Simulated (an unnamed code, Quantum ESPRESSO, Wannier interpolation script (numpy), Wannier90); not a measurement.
# HfCo: intrinsic Hall effects, part 3 of 3

Aim: the intrinsic anomalous Hall and Nernst conductivities of HfCo, and how far they are converged.

unnamed code; PBE, plane waves, spinors with spin–orbit coupling; Wannier interpolation.

So far. Step 4 (Interpolation on dense meshes): On the meshes from coarse to fine the spin Hall component z:xy at 200 K reads 587, 455 and 482 (hbar/e) S/cm. The last step changes it by about 6 %. Step 5 (A second gauge): On the same mesh the Hall value goes from 479 to 226 S/cm, a change of 53 %, on a mesh that isn't converged, so noise and choice aren't told apart. The Nernst value goes from -3.3 to 0.16 A/(m K).

**6. A changed input**

Level of this step: Wannier interpolation of PBE plane-wave DFT on spinors with spin-orbit coupling, norm-conserving fully relativistic potentials; rigid bands, intrinsic parts; majority spin along the axis (Wannier interpolation script (numpy)).

One choice of the model is changed to see whether the results hang on it: a higher frozen window.

berry.in reads:

```
seed = w
model = projections
fermi_energy = 17.14191
temperature = 200
threads = 2
electrons = 13
moments = 0.000 -0.000 -0.048  0.000 -0.000 0.860
meshes = 16 16 16  36 36 36
reduce_mesh = true
outer_window = 8.71 55.46
subspace_iterations = 15
spread_steps = 150
start = atomic
l_leaves_out = 2 5  # p shells of the metals
broadening = 0.1
frozen_window = 8.71 23.14
bands_file = bands.tsv
path = 0 0 0  0 0.5 0  0.5 0.5 0  0 0 0  0.5 0.5 0.5  0 0.5 0
check_window = 1.5
```

Run with:

```bash
python berry.py berry.in
```

Output:

```text
Wannier interpolation of Berry-phase quantities

 bands 86, functions 36, k-points 64 (4 4 4), neighbours 6
 states in the outer window: 60 to 68; frozen: 18 to 24
 subspace: Omega_I = 29.8710 A^2 after 15 iterations; least singular value of the projections 4.47e-02; spread descent 40 steps; share on the trial orbitals 0.9889
 total spread 48.3151 A^2
   n      centre (A)                     spread (A^2)
   1    1.5820    1.5820    1.5820     1.7001
   2    1.5820    1.5820    1.5820     1.7028
   3    1.5820    1.5820    1.5820     2.2699
   4    1.5820    1.5820    1.5820     2.2683
   5    1.5820    1.5820    1.5820     2.2690
   6    1.5820    1.5820    1.5820     2.2689
[...]
sums are averaged over 16 operations of the point group (8 with time reversal)
 Fermi level of the model for 13 electrons at 200 K: 17.1115 eV (-30 meV from the typed one)

 bands on the path within 1.5 eV of the Fermi level: miss against the run's own, r.m.s. 17.9 meV, largest 83 meV (984 levels)
 model ready after 6 s

 anomalous Hall conductivity at the Fermi level (S/cm)
   mesh            T = 0: yz          zx          xy    |  T: yz          zx          xy       seconds   points summed
   16   16   16          0.0         0.0       652.6  |         0.0         0.0       477.7       5.0      4096
   36   36   36          0.0         0.0       377.6  |         0.0         0.0       524.5       5.8      4800
 mesh 16 16 16: spin Hall z:xy x:yz y:zx     587.3     651.4     448.0; orbital    2430.5    2627.4    2776.4; Nernst   0.000   0.000  -0.144
 mesh 36 36 36: spin Hall z:xy x:yz y:zx     503.3     709.8     625.8; orbital    2144.9    2351.4    2786.7; Nernst   0.000   0.000  -1.926
 largest part removed by the averaging on the shifted mesh 16 16 16 (noise of model and mesh): ahc 27, shc 110, ohc 227

 at the Fermi level, T = 200 K: states below 13.021, density of states 1.717 /eV a cell
 anomalous Nernst conductivity yz zx xy (A/(m K)):     0.000     0.000    -1.926
 plasma energies xx yy zz (eV):    4.691    4.691    4.654
 spin moment of the model (muB):    0.000    0.000    0.849
 orbital moment about the atoms (muB):   0.0000   0.0000   0.0695
 spin Hall conductivity ((hbar/e) S/cm); rows current, columns field
   x         0.0        0.0        0.0
             0.0        0.0      709.8
             0.0     -625.8        0.0
   y         0.0        0.0     -709.8
             0.0        0.0        0.0
           625.8        0.0        0.0
   z         0.0      503.3        0.0
          -503.3        0.0        0.0
             0.0        0.0        0.0
 orbital (atom-centred) Hall conductivity ((hbar/e) S/cm); rows current, columns field
   x         0.0        0.0        0.0
             0.0        0.0     2351.4
             0.0    -2786.7        0.0
   y         0.0        0.0    -2351.4
             0.0        0.0        0.0
          2786.7        0.0        0.0
   z         0.0     2144.9        0.0
         -2144.9        0.0        0.0
             0.0        0.0        0.0
[...]
done after 17 s
```

Run time: 17 s. Hardware: 2 threads of Arm Neoverse V2, shared host; peak memory 0.33 GiB.

This step gave:

```yaml
gauge_invariant_spread: 29.87 Å²
miss_along_the_path_near_the_fermi_energy_r_m_s: 0.01788 eV
miss_along_the_path_near_the_fermi_energy_largest: 0.08313 eV
total_spread: 48.32 Å²
```

On the same mesh the Hall value goes from 479 to 525 S/cm, a change of 9.6 %, on a mesh that isn't converged, so noise and choice aren't told apart. The Nernst value goes from -3.3 to -1.9 A/(m K).

**7. A changed input**

One choice of the model is changed to see whether the results hang on it: neither subspace iterations nor spread descent (projections alone).

berry.in: that of step 6 with these lines changed.

```diff
@@ -10,4 +10,3 @@
 outer_window = 8.71 55.46
-subspace_iterations = 15
-spread_steps = 150
+frozen_window = 8.71 20.14
 start = atomic
@@ -15,3 +14,4 @@
 broadening = 0.1
-frozen_window = 8.71 23.14
+spread_steps = 0
+subspace_iterations = 0
 bands_file = bands.tsv
```

Run with:

```bash
python berry.py berry.in
```

Output:

```text
Wannier interpolation of Berry-phase quantities

 bands 86, functions 36, k-points 64 (4 4 4), neighbours 6
 states in the outer window: 60 to 68; frozen: 16 to 22
 subspace: Omega_I = 32.8953 A^2 [...]; least singular value of the projections 4.63e-02; [...]; share on the trial orbitals 0.9990
 total spread 59.2484 A^2
   n      centre (A)                     spread (A^2)
   1    1.5820    1.5820    1.5820     2.8542
   2    1.5820    1.5820    1.5820     2.8604
   3    1.5820    1.5820    1.5820     3.1261
   4    1.5820    1.5820    1.5820     3.1290
   5    1.5820    1.5820    1.5820     3.1262
   6    1.5820    1.5820    1.5820     3.1291
[...]
sums are averaged over 16 operations of the point group (8 with time reversal)
 Fermi level of the model for 13 electrons at 200 K: 17.1102 eV (-32 meV from the typed one)

 bands on the path within 1.5 eV of the Fermi level: miss against the run's own, r.m.s. 40.5 meV, largest 242 meV (982 levels)
 model ready after 2 s

 anomalous Hall conductivity at the Fermi level (S/cm)
   mesh            T = 0: yz          zx          xy    |  T: yz          zx          xy       seconds   points summed
   16   16   16          0.0         0.0      1462.3  |         0.0         0.0      1367.6       5.0      4096
   36   36   36          0.0         0.0       192.6  |         0.0         0.0       599.3       5.9      4800
 mesh 16 16 16: spin Hall z:xy x:yz y:zx     592.7     654.2     452.8; orbital    2952.8    2550.3    2561.5; Nernst   0.000   0.000  -7.104
 mesh 36 36 36: spin Hall z:xy x:yz y:zx     539.2     694.2     560.2; orbital    2708.8    2908.0    2787.0; Nernst   0.000   0.000   2.229
 largest part removed by the averaging on the shifted mesh 16 16 16 (noise of model and mesh): ahc 19, shc 267, ohc 284

 at the Fermi level, T = 200 K: states below 12.991, density of states 1.756 /eV a cell
 anomalous Nernst conductivity yz zx xy (A/(m K)):     0.000     0.000     2.229
 plasma energies xx yy zz (eV):    4.470    4.470    4.553
 spin moment of the model (muB):    0.000    0.000    0.808
 orbital moment about the atoms (muB):   0.0000   0.0000   0.0664
 spin Hall conductivity ((hbar/e) S/cm); rows current, columns field
   x         0.0        0.0        0.0
             0.0        0.0      694.2
             0.0     -560.2        0.0
   y         0.0        0.0     -694.2
             0.0        0.0        0.0
           560.2        0.0        0.0
   z         0.0      539.2        0.0
          -539.2        0.0        0.0
             0.0        0.0        0.0
 orbital (atom-centred) Hall conductivity ((hbar/e) S/cm); rows current, columns field
   x         0.0        0.0        0.0
             0.0        0.0     2908.0
             0.0    -2787.0        0.0
   y         0.0        0.0    -2908.0
             0.0        0.0        0.0
          2787.0        0.0        0.0
   z         0.0     2708.8        0.0
         -2708.8        0.0        0.0
             0.0        0.0        0.0
[...]
done after 13 s
```

The job ended after 13 s (2 threads; peak memory 0.32 GiB).

This step gave:

```
gauge-invariant spread                             : 32.90 Å²
miss along the path near the Fermi energy, r.m.s.  : 0.04049 eV
miss along the path near the Fermi energy, largest : 0.2417 eV
total spread                                       : 59.25 Å²
```

On the same mesh the Hall value goes from 479 to 599 S/cm, a change of 25 %, on a mesh that isn't converged, so noise and choice aren't told apart. The Nernst value goes from -3.3 to 2.2 A/(m K).

**8. Summary of results**

| Property | Result |
| --- | --- |
| state | ferromagnetic |
| anomalous Hall conductivity at 200 K (yz, zx, xy) | 0, 0, 360 S/cm |
| anomalous Nernst conductivity at 200 K | 0, 0, -0.98 A/(m K), in doubt |
| spin Hall conductivity z:xy (spin:current,field) at 200 K | 482 (hbar/e) S/cm |
| Wannier functions | 36, miss along the path 17 meV r.m.s. near the Fermi energy |

**Reading.** At 200 K the intrinsic Hall conductivity along the spin axis is 360 S/cm (in doubt, see below). The spin Hall conductivity z:xy is 482 (hbar/e) S/cm, a sizeable value. Two sets of Wannier functions give Hall values 53 % apart on the same mesh. In doubt: the Hall value (not converged in the mesh) and the Nernst value (not converged in the mesh). A shift of the Fermi energy by ±0.1 eV moves the largest component between -77.9 and 360 S/cm, so doping, disorder or another functional can change it much. The curvature on the map reaches about 114 Å². The program's own scan, at 0 K and at its own Fermi energy (+42 meV from the script's), gives (-2, 0, 500) S/cm (its stated error, up to 4.0, counts the sum alone), 797 S/cm from the script's 0 K value on the finest mesh. The script's fixed mesh converges poorly at 0 K, and the two use different Wannier functions. In the results only the spin Hall component with the spin along the moments is given; where spin–orbit splittings are small, it also hangs on the damping of close pairs (0.02 eV here). Only the intrinsic part is computed; wherever there are carriers, scattering adds side-jump and skew parts of either sign. The typed magnetic state was kept; it was not shown to be the lowest, and a real sample may order otherwise.

[Logs and program files are shortened in this print: banners, set-up blocks, solver, clock and traceback lines can be left out without a mark of their own.]

[Logs are printed without paths, hosts, clocks, repeated set-up lines and the standing remarks that a program may print on its own settings, such as how far it seeks lower states.]

[Hosts, paths, dates, database ids (printed as entryN), source tags and the programs' standing remarks are cut or masked in the printed files.]

[Where a cell is said to come from a database of computed structures, the database is the Materials Project.]

[Lattice constants of own cells that a recipe calls measured were typed without a cited source.]

[This study's Quantum ESPRESSO runs used version 7.5.]
